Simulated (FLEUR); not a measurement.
## Magnetic state of NiAgO2 from several starts

Does NiAgO2 prefer parallel or opposed moments?

Main program and level: FLEUR MaX-R8.1; PBE with U = 6 eV on Ni d; all-electron FLAPW, Dirac cores, scalar-relativistic bands.

## Step 1: The starting structure

It takes space group P6_3/mmc (No. 194, hexagonal). The conventional cell has a = 2.999 Å, b = 2.999 Å, c = 12.315 Å, α = 90.00°, β = 90.00°, γ = 120.00°. Nearest to Ni lie 6 O at 2.00 Å. Ag has 2 O at 2.07 Å nearest. O has 3 Ni at 2.00 Å and 1 Ag at 2.07 Å nearest. Farther neighbours and most contacts between anions are not listed.

Structure file:

```xyz
8
Lattice="2.9992 0.0000 0.0000 -1.4996 2.5974 0.0000 0.0000 0.0000 12.3151" Properties=species:S:1:pos:R:3 pbc="T T T"
Ni    0.0000    0.0000    6.1576
Ni    0.0000    0.0000    0.0000
Ag    1.4996    0.8658    9.2363
Ag    0.0000    1.7316    3.0788
O     0.0000    1.7316    5.1485
O     1.4996    0.8658   11.3061
O     1.4996    0.8658    7.1666
O     0.0000    1.7316    1.0091
```

The cell comes from a database of computed structures and need not be the stable phase.

## Step 2: Order 1, typed as ferro ++

The parallel start is the test of whether parallel moments hold. The U counters the self-interaction that shrinks the moments of a localised shell.

inpgen writes inp.xml from crystal.txt; cutoffs, mixing, functional, smearing and local orbitals are then set in the file. The k list default-1 (kpts.xml, not shown) is a Γ-centred 10×10×2 mesh; where the ranks do not divide the number of points, some are split in two of half the weight.

inp.xml

```
<?xml version="1.0" encoding="UTF-8" standalone="no"?>
<fleurInput fleurInputVersion="0.39">
   <comment>
      NiAgO2
   </comment>
   <calculationSetup>
      <cutoffs Kmax="4.4" Gmax="13.2" GmaxXC="13.2" numbands="0"/>
      <scfLoop itmax="120" minDistance="0.0001" maxIterBroyd="15" imix="Anderson" alpha="0.05" precondParam="0.0" spinf="2.0" sdNocoIR="T"/>
      <coreElectrons ctail="T" frcor="F" kcrel="0" coretail_lmax="0"/>
      <xcFunctional name="pbe" relativisticCorrections="F"/>
      <magnetism jspins="2"/>
      <soc l_soc="F" theta="0.0" phi="0.0" spav="F"/>
      <expertModes spex="0" secvar="F"/>
      <geometryOptimization l_f="F" forcealpha="1.0" forcemix="BFGS" epsdisp="0.00001" epsforce="0.00001"/>
      <ldaU l_linMix="F" mixParam="0.05" spinf="1.0"/>
   </calculationSetup>
   <cell>
      <bzIntegration valenceElectrons="94.0" mode="hist" fermiSmearingEnergy="0.00183747">
         <kPointListSelection listName="default-1"/>
         <xi:include xmlns:xi="http://www.w3.org/2001/XInclude" href="kpts.xml"> </xi:include>
      </bzIntegration>
      <xi:include xmlns:xi="http://www.w3.org/2001/XInclude" href="sym.xml"> </xi:include>
      <bulkLattice scale="1.0">
         <bravaisMatrix>
            <row-1>    5.6675966244299536    -0.0000000000377945     0.0000000000000000</row-1>
            <row-2>   -2.8337983121771821     4.9082826551853973     0.0000000000000000</row-2>
            <row-3>    0.0000000000000000     0.0000000000000000    23.2722172196668247</row-3>
         </bravaisMatrix>
      </bulkLattice>
   </cell>
   <atomSpecies>
      <species name="Nickel (Ni2.001" element="Ni" atomicNumber="28">
         <mtSphere radius="2.36" gridPoints="781" logIncrement="0.016"/>
         <atomicCutoffs lmax="8" lnonsphr="6"/>
         <electronConfig flipSpins="F">
            <coreConfig>(1s1/2) (2s1/2) (2p1/2) (2p3/2)</coreConfig>
            <valenceConfig>(3s1/2) (3p1/2) (3p3/2) (4s1/2) (3d3/2) (3d5/2)</valenceConfig>
            <stateOccupation state="(3d3/2)" spinUp="2.0" spinDown="1.2"/>
            <stateOccupation state="(3d5/2)" spinUp="3.0" spinDown="1.8"/>
         </electronConfig>
         <energyParameters s="4" p="4" d="3" f="4"/>
         <ldaU l="2" U="6.0" J="0.0" l_amf="F"/>
         <lo type="SCLO" l="0" n="3" eDeriv="0"/>
         <lo type="SCLO" l="1" n="3" eDeriv="0"/>
      </species>
      <species name="Silver (Ag)" element="Ag" atomicNumber="47">
         <mtSphere radius="2.48" gridPoints="819" logIncrement="0.016"/>
         <atomicCutoffs lmax="10" lnonsphr="8"/>
         <electronConfig flipSpins="F">
            <coreConfig>(1s1/2) (2s1/2) (2p1/2) (2p3/2) (3s1/2) (3p1/2) (3p3/2) (4s1/2) (3d3/2) (3d5/2)</coreConfig>
            <valenceConfig>(4p1/2) (4p3/2) (5s1/2) (4d3/2) (4d5/2)</valenceConfig>
            <stateOccupation state="(5s1/2)" spinUp="0.500000" spinDown="0.500000"/>
         </electronConfig>
         <energyParameters s="5" p="5" d="4" f="4"/>
         <lo type="SCLO" l="1" n="4" eDeriv="0"/>
      </species>
      <species name="Oxygen (O)" element="O" atomicNumber="8">
         <mtSphere radius="1.33" gridPoints="441" logIncrement="0.024"/>
         <atomicCutoffs lmax="6" lnonsphr="4"/>
         <electronConfig flipSpins="F">
            <coreConfig>(1s1/2)</coreConfig>
            <valenceConfig>(2s1/2) (2p1/2) (2p3/2)</valenceConfig>
            <stateOccupation state="(2p1/2)" spinUp="0.666667" spinDown="0.666667"/>
            <stateOccupation state="(2p3/2)" spinUp="1.333333" spinDown="1.333333"/>
         </electronConfig>
         <energyParameters s="2" p="2" d="3" f="4"/>
      </species>
   </atomSpecies>
   <atomGroups>
      <atomGroup species="Nickel (Ni2.001">
         <relPos label="                   1">.0000000000 .0000000000 1.000/2.000</relPos>
         <relPos label="                   2">.0000000000 .0000000000 .0000000000</relPos>
         <force calculate="T" relaxXYZ="TTT"/>
      </atomGroup>
      <atomGroup species="Silver (Ag)">
         <relPos label="                   3">-1.000/3.000 1.000/3.000 -1.000/4.000</relPos>
         <relPos label="                   4">1.000/3.000 -1.000/3.000 1.000/4.000</relPos>
         <force calculate="T" relaxXYZ="TTT"/>
      </atomGroup>
      <atomGroup species="Oxygen (O)">
         <relPos label="                   5">1.000/3.000 -1.000/3.000 .4180620000</relPos>
         <relPos label="                   6">-1.000/3.000 1.000/3.000 -.0819380000</relPos>
         <relPos label="                   7">-1.000/3.000 1.000/3.000 -.4180620000</relPos>
         <relPos label="                   8">1.000/3.000 -1.000/3.000 .0819380000</relPos>
         <force calculate="T" relaxXYZ="TTT"/>
      </atomGroup>
   </atomGroups>
   <output dos="F" band="F" slice="F">
      <bandDOS minEnergy="-.5*Htr" maxEnergy="0.5*Htr" sigma="0.015" storeEVData="T"/>
      <plotting iplot="0" polar="F">
         <plot TwoD="T" vec1="  1.0  0.0  0.0" vec2="  0.0  1.0  0.0" vec3="  0.0  0.0  1.0" zero="  0.0  0.0  0.0" file="plot"/>
      </plotting>
      <moessbauerParams electricFieldGradient="F" isomerShift="F" coreHyperfine="F" valenceHyperfine="F"/>
   </output>
</fleurInput>
```

crystal.txt

```
NiAgO2
&input film=F cartesian=F /
2.99916297428  -0.00000000002  0.00000000000
-1.49958148712  2.59735132583  0.00000000000
0.00000000000  0.00000000000  12.31512700000
1.8897261246
1.0 1.0 1.0

8
28 0.00000000000  0.00000000000  0.50000000000 : 2.001
28 0.00000000000  0.00000000000  0.00000000000 : 2.001
47 0.66666666667  0.33333333333  0.75000000000
47 0.33333333333  0.66666666667  0.25000000000
8 0.33333333333  0.66666666667  0.41806200000
8 0.66666666667  0.33333333333  0.91806200000
8 0.66666666667  0.33333333333  0.58193800000
8 0.33333333333  0.66666666667  0.08193800000

&kpt div1=10 div2=10 div3=2 gamma=T /
```

Command:

```sh
OMP_NUM_THREADS=1 inpgen -f crystal.txt > inpgen.log  # inp.xml is then edited as shown
OMP_NUM_THREADS=1 mpirun -n 4 fleur_MPI > fleur.log
```

The program printed:

```text
Welcome to FLEUR        (www.flapw.de)
      MaX-Release 8.1          (www.max-centre.eu)

 ========== k-point set info ==========
 Selected k-point list: default-1
 k-point list type: mesh
 10 x 10 x 2
 Number of k points: 28

 ------------Calculation Setup---------------------------
 Number of MPI-tasks      :            4
 Number of PE/node        :            4
 Number of OMP-threads    :            1
 k-points in parallel     :            4
 pe's per k-point         :            1
 No of k-point loops      :            7
 Eigenvalue solver        :       lapack
 Number of basis functions:          996
 Approximate size of matrices (H+S) per k-point:         0.015 GB
 --------------------------------------------------------
 no density matrix found ... skipping LDA+U
 Reset of history
 Iteration:     1   Distance:      53.06502787 me/bohr^3
 Iteration:     2   Distance:      25.53080984 me/bohr^3
 Iteration:     3   Distance:      22.86579633 me/bohr^3
 Iteration:     4   Distance:      22.25937895 me/bohr^3
 Iteration:     5   Distance:      13.62683804 me/bohr^3
 Iteration:     6   Distance:      11.70652370 me/bohr^3
 Iteration:     7   Distance:       5.47735384 me/bohr^3
 Iteration:     8   Distance:       5.54260009 me/bohr^3
 Iteration:     9   Distance:       5.21409546 me/bohr^3
 Iteration:    10   Distance:       4.79435112 me/bohr^3
[... 13 iterations left out ...]
 Iteration:    24   Distance:       0.01168115 me/bohr^3
 Iteration:    25   Distance:       0.00835425 me/bohr^3
 Iteration:    26   Distance:       0.00413746 me/bohr^3
 Iteration:    27   Distance:       0.00600312 me/bohr^3
 Iteration:    28   Distance:       0.00074245 me/bohr^3
 Iteration:    29   Distance:       0.00088939 me/bohr^3
 Iteration:    30   Distance:       0.00040030 me/bohr^3
 Iteration:    31   Distance:       0.00038727 me/bohr^3
 Iteration:    32   Distance:       0.00023249 me/bohr^3
 Iteration:    33   Distance:       0.00008037 me/bohr^3

 ********************************************************************
 Run finished successfully
 Stop message:
   all done
 ********************************************************************

--- out.xml (last complete iteration) ---
<iteration numberForCurrentRun="   33" overallNumber="   33">
         [... left out ...]
         <bandgap value="0.0034081693" units="eV"/>
         <sumValenceSingleParticleEnergies value="-58.0970811020" units="Htr"/>
         <FermiEnergy value="0.2327995697" units="Htr"/>
         <valenceDensity>
            <mtCharges spin="1">
               <mtCharge atomType="1" total="9.3253850" s="1.1976582" p="3.2564110" d="4.7947864" f="0.0544656"/>
               <mtCharge atomType="2" total="7.7859334" s="0.1786111" p="3.1209985" d="4.4520149" f="0.0243797"/>
               <mtCharge atomType="3" total="2.0207566" s="0.6690814" p="1.3483303" d="0.0029039" f="0.0003747"/>
            </mtCharges>
            <mtCharges spin="2">
               <mtCharge atomType="1" total="7.8671607" s="1.1863114" p="3.2445465" d="3.3573704" f="0.0551546"/>
               <mtCharge atomType="2" total="7.9088512" s="0.1880634" p="3.1135424" d="4.5718632" f="0.0245866"/>
               <mtCharge atomType="3" total="2.1539846" s="0.6610862" p="1.4901367" d="0.0024022" f="0.0003039"/>
            </mtCharges>
            <spinDependentCharge spin="1" total="48.0000908" interstitial="5.6944276" mtSpheres="42.3056632"/>
            <spinDependentCharge spin="2" total="45.9999092" interstitial="5.8319470" mtSpheres="40.1679622"/>
            <totalCharge value="94.0000000000"/>
         </valenceDensity>
         [... left out ...]
         <allElectronCharges>
            <spinDependentCharge spin="1" total="92.0000908" interstitial="5.6952023" mtSpheres="86.3048885"/>
            <spinDependentCharge spin="2" total="89.9999092" interstitial="5.8327196" mtSpheres="84.1671896"/>
            <totalCharge value="181.9999999729"/>
         </allElectronCharges>
         <magneticMomentsInMTSpheres units="muBohr">
            <globalMagMoment atomType="1" vec="0.00000   0.00000   1.45822"/>
            <localMagMoment atomType="1" vec="0.00000   0.00000   1.45822"/>
            <globalMagMoment atomType="2" vec="0.00000   0.00000  -0.12292"/>
            <localMagMoment atomType="2" vec="0.00000   0.00000  -0.12292"/>
            <globalMagMoment atomType="3" vec="0.00000   0.00000  -0.13323"/>
            <localMagMoment atomType="3" vec="0.00000   0.00000  -0.13323"/>
         </magneticMomentsInMTSpheres>
         <moessbauerParams unitsHFF="kG" unitsIS="e/bohr^3" unitsEFG="Htr/bohr^2">
         </moessbauerParams>
         <totalEnergy value="   -13976.9386605795" units="Htr">
            <sumOfEigenvalues value="    -8264.5221198104">
               <coreElectrons value="-8206.4250387083"/>
               <valenceElectrons value="-58.0970811020"/>
            </sumOfEigenvalues>
            <densityCoulombPotentialIntegral value="-22182.0917186841"/>
            <densityEffectivePotentialIntegral value="-22781.0300518337"/>
            <chargeDenXCDenIntegral value="-460.1395251191"/>
            <FockExchangeEnergyValence value="0.0000000000"/>
            <FockExchangeEnergyCore value="0.0000000000"/>
            <atomTypeDependentContributions atomType="1">
               <electronNucleiInteractionDifferentMTs value="3650.2977916942"/>
               <MadelungTerm value="-17.3829712306"/>
            </atomTypeDependentContributions>
            <atomTypeDependentContributions atomType="2">
               <electronNucleiInteractionDifferentMTs value="12874.4935070139"/>
               <MadelungTerm value="-37.3199130335"/>
            </atomTypeDependentContributions>
            <atomTypeDependentContributions atomType="3">
               <electronNucleiInteractionDifferentMTs value="341.2155604172"/>
               <MadelungTerm value="-23.2133951655"/>
            </atomTypeDependentContributions>
            <dftUCorrection value="-1.6619304131"/>
            <tkbTimesEntropy value="0.0009502173"/>
            <freeEnergy value="-13976.9396107968"/>
            <extrapolationTo0K value="-13976.9391356882"/>
         </totalEnergy>
         <ldaUDensityMatrix>
            <densityMatrixFor spin="1" atomType="1" uIndex="1" l="2" U="6.00000000" J="0.00000000">
               (+0.96037,+0.00000) (+0.00000,+0.00000) (+0.00000,+0.00000) (+0.00000,+0.01786) (+0.00000,+0.00000)
               (+0.00000,+0.00000) (+0.94995,+0.00000) (+0.00000,+0.00000) (+0.00000,+0.00000) (+0.00000,-0.01786)
               (+0.00000,+0.00000) (+0.00000,+0.00000) (+0.97414,+0.00000) (+0.00000,+0.00000) (+0.00000,+0.00000)
               (+0.00000,-0.01786) (+0.00000,+0.00000) (+0.00000,+0.00000) (+0.94995,+0.00000) (+0.00000,+0.00000)
               (+0.00000,+0.00000) (+0.00000,+0.01786) (+0.00000,+0.00000) (+0.00000,+0.00000) (+0.96037,+0.00000)
            </densityMatrixFor>
            <densityMatrixFor spin="2" atomType="1" uIndex="1" l="2" U="6.00000000" J="0.00000000">
               (+0.70695,+0.00000) (+0.00000,+0.00000) (+0.00000,+0.00000) (+0.00000,+0.36125) (+0.00000,+0.00000)
               (+0.00000,+0.00000) (+0.48607,+0.00000) (+0.00000,+0.00000) (+0.00000,+0.00000) (+0.00000,-0.36125)
               (+0.00000,+0.00000) (+0.00000,+0.00000) (+0.97133,+0.00000) (+0.00000,+0.00000) (+0.00000,+0.00000)
               (+0.00000,-0.36125) (+0.00000,+0.00000) (+0.00000,+0.00000) (+0.48607,+0.00000) (+0.00000,+0.00000)
               (+0.00000,+0.00000) (+0.00000,+0.36125) (+0.00000,+0.00000) (+0.00000,+0.00000) (+0.70695,+0.00000)
            </densityMatrixFor>
         </ldaUDensityMatrix>
         <ldaUDensityMatrixConvergence>
            <distance spin="1" distance="0.000001"/>
            <distance spin="2" distance="0.000002"/>
         </ldaUDensityMatrixConvergence>
         <densityConvergence units="me/bohr^3">
            <chargeDensity spin="1" distance="0.0000547073"/>
            <chargeDensity spin="2" distance="0.0000508482"/>
            <overallChargeDensity distance="0.0000803715"/>
            <spinDensity distance="0.0000685366"/>
         </densityConvergence>
      </iteration>
```

It took 4 min on 4 MPI ranks of Intel Xeon Platinum 8259CL at 2.50GHz (Skylake/Cascade Lake), shared host; peak memory 0.47 GiB.

Spin moment in the muffin-tin sphere by atom:

```
atom  spin moment in the muffin-tin sphere (μB)
 Ni1                                       1.46
 Ni2                                       1.46
 Ag3                                      -0.12
 Ag4                                      -0.12
  O5                                      -0.13
  O6                                      -0.13
  O7                                      -0.13
  O8                                      -0.13
```

This step gave:

| Item | Value |
| --- | --- |
| free energy | -380331.9023 eV |
| program's band gap on this mesh (in a metal only a level spacing) | 0.003408 eV |
| magnetization | 2.000 μB |
| final state | ferromagnetic, with opposed induced moments |

After 33 cycles the largest moment stands at 1.46 μB.

(Continued in part 2 of 2.)

[Logs and program files are shortened in this print: banners, set-up blocks, solver, clock and traceback lines can be left out without a mark of their own.]

[Logs are printed without paths, hosts, clocks, repeated set-up lines and the standing remarks that a program may print on its own settings, such as how far it seeks lower states.]

[Hosts, paths, dates, database ids (printed as entryN), source tags and the programs' standing remarks are cut or masked in the printed files.]

[Where a cell is said to come from a database of computed structures, the database is the Materials Project.]
